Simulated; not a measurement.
## Ru_Al (0) in a 64-atom cell of AlH3 (R-3c)

One charge state (0) of a substitutional impurity in AlH3 (R-3c), run in a cell of 64 host atoms with 1 Al taken out and 1 Ru put in.

Main program and level: unnamed code; plane-wave PAW DFT, PBEsol and r2SCAN; relaxation and single points of a defect supercell.

**1. The structure**

The cell holds 64 atoms: 15 Al, 48 H and 1 Ru. Cell: a = 9.317 Å, b = 9.317 Å, c = 9.317 Å, α = 55.6°, β = 55.6°, γ = 55.6°. It derives from AlH3 (space group R-3c). Nearest the centre at fractional (0.500, 0.500, 0.500): Ru58 at 0.00 Å, H56 at 1.72 Å, H23 at 1.72 Å, H28 at 1.72 Å, H43 at 1.72 Å, H13 at 1.72 Å, H38 at 1.72 Å, H27 at 3.09 Å.

The host's dielectric constants go in as inputs: (4.97, 4.97, 5.17) for the electrons alone, (11.61, 11.61, 14.44) with the ions, computed on the host (DFPT, PBEsol).

The cell's shortest repeat is 8.7 Å.

The run is spin-polarised, with the moment locked to 1 μB.

**2. Relaxation, PBEsol**

Random displacements of about 0.08 Å break the site symmetry at the start, so that the relaxation can reach a distorted minimum if there is one. Forces are taken at the zone centre alone. The electron count is odd, so at least one spin is unpaired; this run locks the moment at 1 μB.

File q0_M1.relax/input.yaml:

```yaml
crystal:
  lattice:
    - [4.34545329, 2.50884866, 7.8504545]
    - [-4.34545329, 2.50884866, 7.8504545]
    - [0.0, -5.01769722, 7.85045453]
  atoms:
    - { symbol: Al, position: [0.25, 0.25, 0.25] }
    - { symbol: Al, position: [0.0, 0.0, 0.0] }
    - { symbol: H, position: [0.20120597, 0.375, 0.04879403] }
    - { symbol: H, position: [0.375, 0.04879403, 0.20120597] }
    - { symbol: H, position: [0.45120597, 0.29879403, 0.125] }
    - { symbol: H, position: [0.125, 0.45120597, 0.29879403] }
    - { symbol: H, position: [0.29879403, 0.125, 0.45120597] }
    - { symbol: H, position: [0.04879403, 0.20120597, 0.375] }
    - { symbol: Al, position: [0.25, 0.25, 0.75] }
    - { symbol: Al, position: [0.0, 0.0, 0.5] }
    - { symbol: H, position: [0.20120597, 0.375, 0.54879403] }
    - { symbol: H, position: [0.375, 0.04879403, 0.70120597] }
    - { symbol: H, position: [0.45120597, 0.29879403, 0.625] }
    - { symbol: H, position: [0.125, 0.45120597, 0.79879403] }
    - { symbol: H, position: [0.29879403, 0.125, 0.95120597] }
    - { symbol: H, position: [0.04879403, 0.20120597, 0.875] }
    - { symbol: Al, position: [0.25, 0.75, 0.25] }
    - { symbol: Al, position: [0.0, 0.5, 0.0] }
    - { symbol: H, position: [0.20120597, 0.875, 0.04879403] }
    - { symbol: H, position: [0.375, 0.54879403, 0.20120597] }
    - { symbol: H, position: [0.45120597, 0.79879403, 0.125] }
    - { symbol: H, position: [0.125, 0.95120597, 0.29879403] }
    - { symbol: H, position: [0.29879403, 0.625, 0.45120597] }
    - { symbol: H, position: [0.04879403, 0.70120597, 0.375] }
    - { symbol: Al, position: [0.25, 0.75, 0.75] }
    - { symbol: Al, position: [0.0, 0.5, 0.5] }
    - { symbol: H, position: [0.20120597, 0.875, 0.54879403] }
    - { symbol: H, position: [0.375, 0.54879403, 0.70120597] }
    - { symbol: H, position: [0.45120597, 0.79879403, 0.625] }
    - { symbol: H, position: [0.125, 0.95120597, 0.79879403] }
    - { symbol: H, position: [0.29879403, 0.625, 0.95120597] }
    - { symbol: H, position: [0.04879403, 0.70120597, 0.875] }
    - { symbol: Al, position: [0.75, 0.25, 0.25] }
    - { symbol: Al, position: [0.5, 0.0, 0.0] }
    - { symbol: H, position: [0.70120597, 0.375, 0.04879403] }
    - { symbol: H, position: [0.875, 0.04879403, 0.20120597] }
    - { symbol: H, position: [0.95120597, 0.29879403, 0.125] }
    - { symbol: H, position: [0.625, 0.45120597, 0.29879403] }
    - { symbol: H, position: [0.79879403, 0.125, 0.45120597] }
    - { symbol: H, position: [0.54879403, 0.20120597, 0.375] }
    - { symbol: Al, position: [0.75, 0.25, 0.75] }
    - { symbol: Al, position: [0.5, 0.0, 0.5] }
    - { symbol: H, position: [0.70120597, 0.375, 0.54879403] }
    - { symbol: H, position: [0.875, 0.04879403, 0.70120597] }
    - { symbol: H, position: [0.95120597, 0.29879403, 0.625] }
    - { symbol: H, position: [0.625, 0.45120597, 0.79879403] }
    - { symbol: H, position: [0.79879403, 0.125, 0.95120597] }
    - { symbol: H, position: [0.54879403, 0.20120597, 0.875] }
    - { symbol: Al, position: [0.75, 0.75, 0.25] }
    - { symbol: Al, position: [0.5, 0.5, 0.0] }
    - { symbol: H, position: [0.70120597, 0.875, 0.04879403] }
    - { symbol: H, position: [0.875, 0.54879403, 0.20120597] }
    - { symbol: H, position: [0.95120597, 0.79879403, 0.125] }
    - { symbol: H, position: [0.625, 0.95120597, 0.29879403] }
    - { symbol: H, position: [0.79879403, 0.625, 0.45120597] }
    - { symbol: H, position: [0.54879403, 0.70120597, 0.375] }
    - { symbol: Al, position: [0.75, 0.75, 0.75] }
    - { symbol: Ru, position: [0.5, 0.5, 0.5], spin: 1.0 }
    - { symbol: H, position: [0.70120597, 0.875, 0.54879403] }
    - { symbol: H, position: [0.875, 0.54879403, 0.70120597] }
    - { symbol: H, position: [0.95120597, 0.79879403, 0.625] }
    - { symbol: H, position: [0.625, 0.95120597, 0.79879403] }
    - { symbol: H, position: [0.79879403, 0.625, 0.95120597] }
    - { symbol: H, position: [0.54879403, 0.70120597, 0.875] }
  host:
    repeats: [2, 2, 2]
    atoms:
      - { symbol: Al, position: [0.5, 0.5, 0.5] }
      - { symbol: Al, position: [0.0, 0.0, 0.0] }
      # ... 6 more atoms of the perfect host
basis:
  ecutwfc: 420
  xc_grid: 2
hamiltonian:
  xc: pbesol
kpoints:
  mp_grid: { grid: [1, 1, 1] }
magnetization:
  spin_polarized: true
  initial_magnetization: 1
  spin_locking: { lock_magnetization: hard }
scf:
  occupations: { method: fixed }
  max_iter: 100
output:
  forces: true
  charged_corrections:
    epsilon: [4.97, 4.97, 5.17]
    static_epsilon: [11.61, 11.61, 14.44]
    defect_position: [0.5, 0.5, 0.5]
relax:
  f_tol: 0.01
  max_steps: 80
  random_displacement: { amplitude: 0.08, seed: 7912 }
checkpoint:
  write: "../q0_M1.relax.run"
  compress: false
  write_wavefunctions: true
  write_every: 100000
```

On the command line:

```sh
$ dft run input.yaml --threads 2 --pin off --max-ram 3768MiB --backend cpu --events-out ev --progress --plain --runs-dir out
```

Numbers of over 12 decimals in the logs are rounded to 6 here.

What it wrote:

```text
[... repeated set-up lines and file paths are left out, and long positions are rounded to six places ...]
Engine: dft, aarch64-unknown-linux-gnu
Pseudopotentials: kind: paw
Pseudopotential: Al, paw, valence charge 3, recommended cutoff 420 eV (normal), Al.paw
Pseudopotential: H, paw, valence charge 1, recommended cutoff 420 eV (normal), H.paw
Pseudopotential: Ru, paw, valence charge 16, recommended cutoff 420 eV (normal), Ru.paw
Functional definition: PBEsol
  exchange = pbesol_x
  correlation = pbesol_c
Crystal: 64 atoms, lattice volume = 513.518 Å³
Basis set: ecut = 420 eV, 10017 PW (Γ), exchange–correlation on 128×128×128 points (8 copies of the dense FFT grid, shifted against one another)
Bands: 119, of which v1, the nominal top of the filled ones, is band 55 counted from 1 (54 counted from 0)
Symmetry: 1 space group operations
k-points: 1
Non-local potential: Al, projectors of the file, l = 0: 2, l = 1: 2, l = 2: 1
Non-local potential: H, projectors of the file, l = 0: 2, l = 1: 1
Non-local potential: Ru, projectors of the file, l = 0: 3, l = 1: 2, l = 2: 2, l = 3: 1
PAW form: soft (Blöchl's): semilocal exchange-correlation on the pseudo side does not see the compensation charge
PAW frozen core: Al, regenerated for the run's functional, and the local potential with it (the file was generated under x = pbe(κ = 0.804, μ = 0.219515), c = pbe(β = 0.066725))
PAW frozen core: Ru, regenerated for the run's functional, and the local potential with it (the file was generated under x = pbe(κ = 0.804, μ = 0.219515), c = pbe(β = 0.066725))
PAW one-centre angular grid: Al, 110 points (default); XC on 64 Gauss nodes
PAW one-centre angular grid: H, 110 points (default); XC on 64 Gauss nodes
PAW one-centre angular grid: Ru, 590 points (default); XC on 64 Gauss nodes
Initial density: superposition of atomic densities (chi_scale 0.1, normalization cell, long waves kept (reshape's long-wave potential 0.11 eV rms))
Starting moments: Σ|m| = 1 μB on 1 of 64 sites
Initial wavefunctions: pseudopotential atomic-orbital guess
Functional: x = pbesol(κ = 0.804, μ = 0.123457), c = pbesol(β = 0.046)
SCF iter   1: F=—  HF=-14451.668169 eV  |F-HF|=—  |Δ(HF+E_count)|=         —  Δρ=7.16e-2 (↑7.16e-2 ↓6.18e-2)  dr2=1.77e2  dr2_m=2.74e-1  M=1.000 μB ∫|m|=1.192 μB  β_m=0.30  ethr=3.10e-3  ⟨swp⟩=5.5  Hψ=765  notcnv=0  defer=120
preconditioner: auto → Resta (q_TF=auto, 2.107 Å⁻¹)  ε∞=3.0  [insulator: Δε(μ)=0.017 eV  Ē_g=11.666 eV  n_scr=70 (ndim 8)  ℏωp=16.5 eV  f_vac=0.000  ε∞_Penn≈3.0]
spin=Collinear: Resta preconditioning applied to the charge; magnetization (m = ρ↑ − ρ↓) channel mixes plain (no charge-response kernel on spin).
SCF iter   2: F=—  HF=-14442.869828 eV  |F-HF|=—  |Δ(HF+E_count)|=    8.80e0  Δρ=4.70e-2 (↑3.70e-2 ↓4.70e-2)  dr2=6.04e1  dr2_m=3.42e-1  M=1.000 μB ∫|m|=1.105 μB  β_m=0.26  ethr=3.10e-3  ⟨swp⟩=4.0  Hψ=516  notcnv=0  defer=124
SCF iter   3: F=—  HF=-14434.698120 eV  |F-HF|=—  |Δ(HF+E_count)|=    8.17e0  Δρ=2.69e-2 (↑2.62e-2 ↓2.69e-2)  dr2=1.25e1  dr2_m=1.52e-1  M=1.000 μB ∫|m|=1.101 μB  β_m=0.35  ethr=3.10e-3  ⟨swp⟩=3.0  Hψ=380  notcnv=0  defer=119
SCF iter   4: F=—  HF=-14432.115547 eV  |F-HF|=—  |Δ(HF+E_count)|=    2.58e0  Δρ=2.10e-2 (↑1.33e-2 ↓2.10e-2)  dr2=4.82e0  dr2_m=2.95e-1  M=1.000 μB ∫|m|=1.230 μB  β_m=0.50  ethr=3.10e-3  ⟨swp⟩=4.0  Hψ=391  notcnv=0  defer=120
SCF iter   5: F=—  HF=-14431.591374 eV  |F-HF|=—  |Δ(HF+E_count)|=   5.24e-1  Δρ=7.44e-3 (↑7.44e-3 ↓7.40e-3)  dr2=3.11e0  dr2_m=3.05e-2  M=1.000 μB ∫|m|=1.303 μB  β_m=0.48  ethr=3.10e-3  ⟨swp⟩=3.0  Hψ=364  notcnv=0  defer=123
SCF iter   6: F=—  HF=-14431.236238 eV  |F-HF|=—  |Δ(HF+E_count)|=   3.55e-1  Δρ=4.68e-3 (↑4.21e-3 ↓4.68e-3)  dr2=9.59e-1  dr2_m=1.65e-2  M=1.000 μB ∫|m|=1.243 μB  β_m=0.74  ethr=2.85e-3  ⟨swp⟩=2.0  Hψ=130  notcnv=0  defer=116
SCF iter   7: F=—  HF=-14431.081774 eV  |F-HF|=—  |Δ(HF+E_count)|=   1.54e-1  Δρ=1.50e-3 (↑5.46e-4 ↓1.50e-3)  dr2=7.33e-3  dr2_m=2.29e-3  M=1.000 μB ∫|m|=1.180 μB  β_m=0.75  ethr=8.80e-4  ⟨swp⟩=2.5  Hψ=265  notcnv=0  defer=124
SCF iter   8: F=—  HF=-14431.083015 eV  |F-HF|=—  |Δ(HF+E_count)|=   1.24e-3  Δρ=9.99e-4 (↑2.29e-4 ↓9.99e-4)  dr2=3.21e-3  dr2_m=1.17e-3  M=1.000 μB ∫|m|=1.179 μB  β_m=0.85  ethr=6.73e-6  ⟨swp⟩=2.0  Hψ=233  notcnv=0  defer=125
SCF iter   9: F=—  HF=-14431.083214 eV  |F-HF|=—  |Δ(HF+E_count)|=   1.99e-4  Δρ=6.78e-4 (↑1.16e-4 ↓6.78e-4)  dr2=1.51e-3  dr2_m=5.45e-4  M=1.000 μB ∫|m|=1.178 μB  β_m=0.93  ethr=2.94e-6  ⟨swp⟩=2.0  Hψ=177  notcnv=0  defer=124
SCF iter  10: F=—  HF=-14431.083431 eV  |F-HF|=—  |Δ(HF+E_count)|=   2.17e-4  Δρ=4.98e-4 (↑1.68e-5 ↓4.98e-4)  dr2=4.57e-4  dr2_m=2.91e-4  M=1.000 μB ∫|m|=1.176 μB  β_m=0.96  ethr=1.38e-6  ⟨swp⟩=2.0  Hψ=241  notcnv=0  defer=122
SCF iter  11: F=—  HF=-14431.083473 eV  |F-HF|=—  |Δ(HF+E_count)|=   4.20e-5  Δρ=3.27e-4 (↑1.58e-5 ↓3.27e-4)  dr2=2.22e-4  dr2_m=1.24e-4  M=1.000 μB ∫|m|=1.176 μB  β_m=0.98  ethr=4.19e-7  ⟨swp⟩=2.0  Hψ=230  notcnv=0  defer=122
SCF iter  12: F=—  HF=-14431.083506 eV  |F-HF|=—  |Δ(HF+E_count)|=   3.30e-5  Δρ=5.75e-5 (↑5.75e-5 ↓4.89e-5)  dr2=8.73e-5  dr2_m=1.79e-6  M=1.000 μB ∫|m|=1.176 μB  β_m=0.81  ethr=2.03e-7  ⟨swp⟩=2.5  Hψ=235  notcnv=0  defer=124
SCF iter  13: F=—  HF=-14431.083495 eV  |F-HF|=—  |Δ(HF+E_count)|=   1.05e-5  Δρ=4.14e-5 (↑5.63e-6 ↓4.14e-5)  dr2=6.79e-6  dr2_m=2.20e-6  M=1.000 μB ∫|m|=1.176 μB  β_m=0.85  ethr=8.01e-8  ⟨swp⟩=2.0  Hψ=229  notcnv=0  defer=124
SCF iter  14: F=—  HF=-14431.083496 eV  |F-HF|=—  |Δ(HF+E_count)|=   3.27e-7  Δρ=8.55e-6 (↑2.18e-6 ↓8.55e-6)  dr2=1.66e-7  dr2_m=1.01e-7  M=1.000 μB ∫|m|=1.176 μB  β_m=0.90  ethr=2.29e-9  ⟨swp⟩=4.5  Hψ=576  notcnv=0
SCF iter  15: F=-14431.083496 eV  HF=-14431.083496 eV  |F-HF|=5.78e-9  |Δ(HF+E_count)|=   3.65e-8  Δρ=4.33e-6 (↑4.63e-7 ↓4.33e-6)  dr2=3.64e-8  dr2_m=2.30e-8  M=1.000 μB ∫|m|=1.176 μB  ethr=1.52e-10  ⟨swp⟩=3.5  Hψ=464  notcnv=0
SCF 1 converged in 15 iterations: F = -14431.083496 eV  dr2 = 3.64e-8
  greatest PAW one-centre occupation: 0.999 electrons in one spin orbital (limit 2), on the Ru atom at site 57 (counted from 0), in its partial waves of l = 0
relax step   1: F+E_penalty+E_count = -14431.08349569 eV  Δ(F+E_penalty+E_count) = +0.000e0 eV  max|allowed force component| = 1.843e0 eV/Å  Δτ_max = 0.0000 Å  (15 SCF iters, dr2 threshold 2.50e-6 eV, accepted)
[... the SCF cycles and remarks between the steps are left out from here to the last step ...]
relax step   2: F+E_penalty+E_count = -14432.57256744 eV  Δ(F+E_penalty+E_count) = -1.489e0 eV  max|allowed force component| = 5.929e-1 eV/Å  Δτ_max = 0.1950 Å  (8 SCF iters, dr2 threshold 1.00e-4 eV, accepted)
[...]
relax step   7: F+E_penalty+E_count = -14432.83352468 eV  Δ(F+E_penalty+E_count) = -2.908e-4 eV  max|allowed force component| = 1.753e-2 eV/Å  Δτ_max = 0.0093 Å  (7 SCF iters, accepted)
relax step   8: F+E_penalty+E_count = -14432.83390403 eV  Δ(F+E_penalty+E_count) = -3.794e-4 eV  max|allowed force component| = 3.867e-2 eV/Å  Δτ_max = 0.0137 Å  (9 SCF iters, accepted)
relax step   9: F+E_penalty+E_count = -14432.83537898 eV  Δ(F+E_penalty+E_count) = -1.475e-3 eV  max|allowed force component| = 8.277e-2 eV/Å  Δτ_max = 0.0413 Å  (9 SCF iters, dr2 threshold 1.50e-6 eV, accepted)
relax step  10: F+E_penalty+E_count = -14432.83779640 eV  Δ(F+E_penalty+E_count) = -2.417e-3 eV  max|allowed force component| = 7.989e-2 eV/Å  Δτ_max = 0.0417 Å  (7 SCF iters, dr2 threshold 6.85e-6 eV, accepted)
relax step  11: F+E_penalty+E_count = -14432.74530721 eV  Δ(F+E_penalty+E_count) = +9.249e-2 eV  max|allowed force component| = 1.234e0 eV/Å  Δτ_max = 0.1951 Å  (8 SCF iters, dr2 threshold 5.95e-6 eV, rejected (line search))
relax step  12: F+E_penalty+E_count = -14432.84809932 eV  Δ(F+E_penalty+E_count) = -1.030e-2 eV  max|allowed force component| = 2.083e-1 eV/Å  Δτ_max = 0.0975 Å  (10 SCF iters, accepted)
relax step  13: F+E_penalty+E_count = -14432.85520062 eV  Δ(F+E_penalty+E_count) = -7.101e-3 eV  max|allowed force component| = 3.626e-1 eV/Å  Δτ_max = 0.0825 Å  (7 SCF iters, dr2 threshold 4.04e-5 eV, accepted)
relax step  14: F+E_penalty+E_count = -14432.86987163 eV  Δ(F+E_penalty+E_count) = -1.467e-2 eV  max|allowed force component| = 3.055e-1 eV/Å  Δτ_max = 0.0367 Å  (6 SCF iters, dr2 threshold 1.00e-4 eV, accepted)
relax step  15: F+E_penalty+E_count = -14432.88866996 eV  Δ(F+E_penalty+E_count) = -1.880e-2 eV  max|allowed force component| = 3.005e-1 eV/Å  Δτ_max = 0.1187 Å  (7 SCF iters, dr2 threshold 6.63e-5 eV, accepted)
relax step  16: F+E_penalty+E_count = -14432.89871386 eV  Δ(F+E_penalty+E_count) = -1.004e-2 eV  max|allowed force component| = 7.410e-2 eV/Å  Δτ_max = 0.0489 Å  (7 SCF iters, dr2 threshold 6.41e-5 eV, accepted)
relax step  17: F+E_penalty+E_count = -14432.83946835 eV  Δ(F+E_penalty+E_count) = +5.925e-2 eV  max|allowed force component| = 7.466e-1 eV/Å  Δτ_max = 0.2000 Å  (9 SCF iters, dr2 threshold 3.43e-7 eV, rejected (line search))
relax step  18: F+E_penalty+E_count = -14432.90210275 eV  Δ(F+E_penalty+E_count) = -3.389e-3 eV  max|allowed force component| = 3.123e-2 eV/Å  Δτ_max = 0.0276 Å  (9 SCF iters, accepted)
relax step  19: F+E_penalty+E_count = -14432.90245121 eV  Δ(F+E_penalty+E_count) = -3.485e-4 eV  max|allowed force component| = 2.725e-2 eV/Å  Δτ_max = 0.0142 Å  (8 SCF iters, accepted)
relax step  20: F+E_penalty+E_count = -14432.90266039 eV  Δ(F+E_penalty+E_count) = -2.092e-4 eV  max|allowed force component| = 5.601e-3 eV/Å  Δτ_max = 0.0045 Å  (7 SCF iters, dr2 threshold 1.32e-7 eV, accepted)
iter 1 solved again at ethr=1.00e-12 eV; its pass at ethr=3.10e-3 eV (dr2=6.52e-10 eV) is discarded
SCF iter   1: F=—  HF=-14432.902660 eV  |F-HF|=—  |Δ(HF+E_count)|=         —  Δρ=3.22e-7 (↑1.80e-7 ↓3.22e-7)  dr2=5.91e-10  dr2_m=1.95e-10  M=1.000 μB ∫|m|=1.133 μB  β_m=0.30  ethr=1.00e-12  ⟨swp⟩=2.5  Hψ=689  notcnv=0  defer=111
SCF iter   2: F=-14432.902660 eV  HF=-14432.902660 eV  |F-HF|=1.64e-11  |Δ(HF+E_count)|=  3.27e-11  Δρ=2.32e-7 (↑1.44e-7 ↓2.32e-7)  dr2=2.45e-10  dr2_m=1.14e-10  M=1.000 μB ∫|m|=1.133 μB  ethr=1.00e-12  ⟨swp⟩=1.5  Hψ=298  notcnv=0
SCF 21 converged in 2 iterations: F = -14432.902660 eV  dr2 = 2.45e-10
relax step  21: F+E_penalty+E_count = -14432.90266039 eV  Δ(F+E_penalty+E_count) = -1.692e-10 eV  max|allowed force component| = 5.616e-3 eV/Å  Δτ_max = 0.0000 Å  (2 SCF iters, accepted)
NSCF: frozen V_eff on 1 k-points
the band table was solved once a step of the walk had ended and its energy, with any forces and stress, was formed, with the checks that follow a solve (1587 applications of the Hamiltonian). They found nothing against the state; [...]
SCF converged after 2 iterations
Magnetization: 1.0000 μB (55.0000 up, 54.0000 down)
Absolute magnetization: 1.1295 μB (∫|ρ↑−ρ↓|, with the PAW one-centre terms)
Spin contamination: 0.0034 ħ² per cell (⟨S²⟩ above its minimum at these occupations)
Per-site moments (μB) at R_I (Å): [(-7.422901618088418e-5, 0.715737), (0.000352258, 0.708853), (0.00165675, 0.720430), [... 61 left out ...]
Free energy (F): -14432.902660 eV
Harris-Foulkes:  -14432.902660 eV  (|F-HF|=1.64e-11)
Internal energy: -14432.902660 eV  (E = F + TS)
E sigma→0 (E₀):  -14432.902660 eV
Fermi energy:    2.420484 (↑ 2.280443, ↓ 2.420484) eV
--- Per-component energies (eV) ---
  E_band       = -490.338818
  E_kinetic    = 1532.157781
  E_local      = -3995.763920  (includes V_loc(G=0)·N_el)
  E_nonlocal   = 557.201878
  E_hartree    = 1476.999247
  E_xc         = -1206.736367
  E_vxc        = -1232.602489  (∫ρ·V_xc dr)
  E_paw        = -10242.654802  (= ΣΔE_a)
  E_vpaw       = -305.270693  (= ΣTr[D̂ρ^β])
  E_aug_tail   = -0.059843  (compensation charges beyond the density's cutoff)
  E_ewald      = -2554.587015
  E_core_change = 0.540381  (= ΣΔE_core)
  E_smearing   = -0.000000  (= −TS)
  E_closure    = -0.000000  (closes the sum)
  Σ components = -14432.902660   (vs F -14432.902660, Δ=0.00e0)
--- Forces (eV/Å), atoms counted from 1 ---
  atom   1  Al    -0.00015115    -0.00033039    -0.00063595
  atom   2  Al     0.00075593    -0.00281915     0.00274636
  [... 10 atoms left out ...]
  atom  13  H     -0.00127717     0.00119671     0.00201535
  [... 9 atoms left out ...]
  atom  23  H     -0.00056139    -0.00107079    -0.00420803
  [... 3 atoms left out ...]
  atom  27  H      0.00106207    -0.00039782    -0.00025736
  atom  28  H     -0.00083961     0.00064016    -0.00068454
  [... 9 atoms left out ...]
  atom  38  H     -0.00127889     0.00119686    -0.00082639
  [... 4 atoms left out ...]
  atom  43  H      0.00233962    -0.00315670    -0.00112329
  [... 4 atoms left out ...]
  atom  48  H     -0.00027665     0.00046049     0.00086004
  [... 3 atoms left out ...]
  atom  52  H     -0.00165018    -0.00052701     0.00174156
  [... 3 atoms left out ...]
  atom  56  H     -0.00287701     0.00064925     0.00106179
  [... 1 atom left out ...]
  atom  58  Ru     0.00397455     0.00561576     0.00421049
  [... 6 atoms left out ...]
  max |Σ_I F_I| component: 2.62e-5 eV/Å
--- Band table (eV) ---
  k-point 0 ↑: bands = ["-69.2059", "-39.4981", "-39.3988", "-38.9119", [... 111 left out ...] "13.2192", "13.3165", "13.3516", "13.6252"]
  k-point 0 ↓: bands = ["-68.7553", "-38.8849", "-38.7934", "-38.7056", [... 111 left out ...] "13.2334", "13.3323", "13.3757", "13.6803"]
--- Relaxed structure (21 steps of the walk, 19 accepted, 0 SCFs on fresh bases) ---
  F+E_penalty+E_count = -14432.90266039 eV   max|allowed force component| = 5.616e-3 eV/Å
  atoms:
    - { symbol: Al, position: [0.251259, 0.249529, 0.250548] }
    - { symbol: Al, position: [0.001112, -0.002019, 0.002206] }
    [... 10 atoms left out ...]
    - { symbol: H, position: [0.459160, 0.288219, 0.623673] }
    [... 9 atoms left out ...]
    - { symbol: H, position: [0.305834, 0.646960, 0.461926] }
    [... 3 atoms left out ...]
    - { symbol: H, position: [0.201004, 0.894368, 0.545892] }
    - { symbol: H, position: [0.377027, 0.532622, 0.696152] }
    [... 9 atoms left out ...]
    - { symbol: H, position: [0.622544, 0.468271, 0.282644] }
    [... 4 atoms left out ...]
    - { symbol: H, position: [0.681947, 0.422874, 0.552758] }
    [... 4 atoms left out ...]
    - { symbol: H, position: [0.542359, 0.202621, 0.894296] }
    [... 3 atoms left out ...]
    - { symbol: H, position: [0.901299, 0.542261, 0.198285] }
    [... 3 atoms left out ...]
    - { symbol: H, position: [0.551934, 0.686349, 0.363280] }
    [... 1 atom left out ...]
    - { symbol: Ru, position: [0.507894, 0.486980, 0.494431] }
    [... 6 atoms left out ...]
```

Elapsed: 2.3 min, on 2 threads of Arm Neoverse V2, shared host; peak memory 0.74 GiB.

(Continued in part 2 of 3.)

[Logs are printed without paths, hosts, clocks, repeated set-up lines and the standing remarks that a program may print on its own settings, such as how far it seeks lower states.]

[Hosts, paths, dates, database ids (printed as entryN), source tags and the programs' standing remarks are cut or masked in the printed files.]

[A defect's name tells the site on which it was built; relaxed atoms can leave that site.]

[For some hosts the program warned that the k-mesh of the response run may be too coarse for force constants and the static dielectric constant; such warnings are not shown here.]
